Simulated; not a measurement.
Computed results, one entry a study.

```yaml
crystal:
  lattice:
    - [7.083165994, 0.0, 0.0]
    - [3.026467793, 6.450569602, 0.0]
    - [0.0, 0.0, 30.8530355329]
  atoms:
    - { symbol: Cl, position: [0.2825869584, 0.7190523843, 0.695634961] }
    - { symbol: Mg, position: [0.4108250845, -0.0925687323, 0.6516213024] }
    - { symbol: Cl, position: [0.7631798577, 0.8442914872, 0.6463212457] }
    - { symbol: Cl, position: [0.2007319449, 0.2661307359, 0.6567582153] }
    - { symbol: Mg, position: [1.1231367303, 0.6129450565, 0.6362958301] }
    - { symbol: Cl, position: [0.3052769121, 0.7648497582, 0.5907895599] }
    - { symbol: Cl, position: [0.0504174698, 0.5202758207, 0.5530531848] }
    - { symbol: Mg, position: [0.2234196387, 0.6937087977, 0.5136049368] }
    - { symbol: Cl, position: [0.5802312092, 0.548323833, 0.5] }
    - { symbol: Cl, position: [0.0802312092, 0.048323833, 0.5] }
    - { symbol: Mg, position: [0.9370427797, 0.4029388683, 0.4863950632] }
    - { symbol: Cl, position: [0.1100449487, 0.5763718453, 0.4469468152] }
    - { symbol: Cl, position: [-0.1448144936, 0.3317979078, 0.4092104401] }
    - { symbol: Mg, position: [0.0373256881, 0.4837026095, 0.3637041699] }
    - { symbol: Cl, position: [-0.0402695265, 0.8305169301, 0.3432417847] }
    - { symbol: Cl, position: [0.3972825607, 0.2523561788, 0.3536787543] }
    - { symbol: Mg, position: [0.7496373339, 0.1892163983, 0.3483786976] }
    - { symbol: Cl, position: [-0.12212454, 0.3775952817, 0.304365039] }
kpoints:
  mp_grid: { grid: [4, 4, 1] }
scf:
  occupations: { method: fermi_dirac, width: 0.02 }
  n_extra_bands: 36
hamiltonian:
  xc: pbesol
  pseudopotentials: { kind: paw }
output:
  forces: true
  write_potential: true
  volumetric_format: []
  dos:
    projected:
      site_lists:
        layer_1: [0]
        layer_2: [4, 3, 2, 1]
        layer_3: [5]
        middle: [7, 8, 9, 10]
        other_layers: [6, 11, 12, 13, 14, 15, 16, 17]
    de: 0.05
    e_range: [-30, 12]
    method: { smearing: { sigma: 0.12, scheme: gaussian } }
  eigenstates:
    kpoints:
      - [0.5, 0.0, 0.0]
      - [0.4375, 0.0, 0.0]
      - [0.375, 0.0, 0.0]
      - [0.3125, 0.0, 0.0]
      - [0.25, 0.0, 0.0]
      - [0.1875, 0.0, 0.0]
      # [... 28 more points ...]
      - [0.41666667, -0.41666667, 0.0]
      - [0.45833333, -0.45833333, 0.0]
    e_range: [-8.0, 6.0]
    unfold:
      supercell_matrix: [[1, 0, 0], [0, 1, 0], [0, 0, 1]]
      layers:
        axis: 3
        edges: [0.174718, 0.386457, 0.417906, 0.582094, 0.613541, 0.82528]
# title: Bands by layer and vacuum level of trilayer MgCl2
# method: DFT, PBEsol, plane-wave PAW, default files, scalar-relativistic
# program: unnamed code
# settings: cutoff 420 eV, 4×4×1 k-mesh, Fermi-Dirac occupations, smearing width 0.02 eV, photon energies (21.2, 150, 1486.7, 5414.7) eV, gaussian fwhm 0.35 eV, lorentzian fwhm at zero 0.1 eV, lorentzian slope 0.03 eV per eV, sample temperature 300 K, light unpolarised, analyser angle 90 deg from the beam (unpolarised) or the polarisation (linear), emission gaussian fwhm 0.2 eV, emission angle 30 deg from the normal, DOS method Gaussian, spectral half width 0.05 eV, supercell matrix ([1, 0, 0], [0, 1, 0], [0, 0, 1]), paw, PAW set soft 2
# cost: 1 run, 89 s in all on 8 threads of Arm Neoverse V1, shared host (the runs of this entry)
# notes: The program’s warnings: xc potential rough in thin density. The affinity uses the Kohn–Sham gap, which is too small, so the true affinity is lower and the true ionisation potential usually higher.
# ionisation potential: 7.93 eV
# electron affinity (Kohn–Sham): 2.99 eV
```

[Logs are printed without paths, hosts, clocks, repeated set-up lines and the standing remarks that a program may print on its own settings, such as how far it seeks lower states.]

[Hosts, paths, dates, database ids (printed as entryN), source tags and the programs' standing remarks are cut or masked in the printed files.]

[Maps of the electrostatic potential energy from the program leave out the sawtooth potential of an applied field or a dipole correction, so their vacuum need not be flat; work functions include it.]
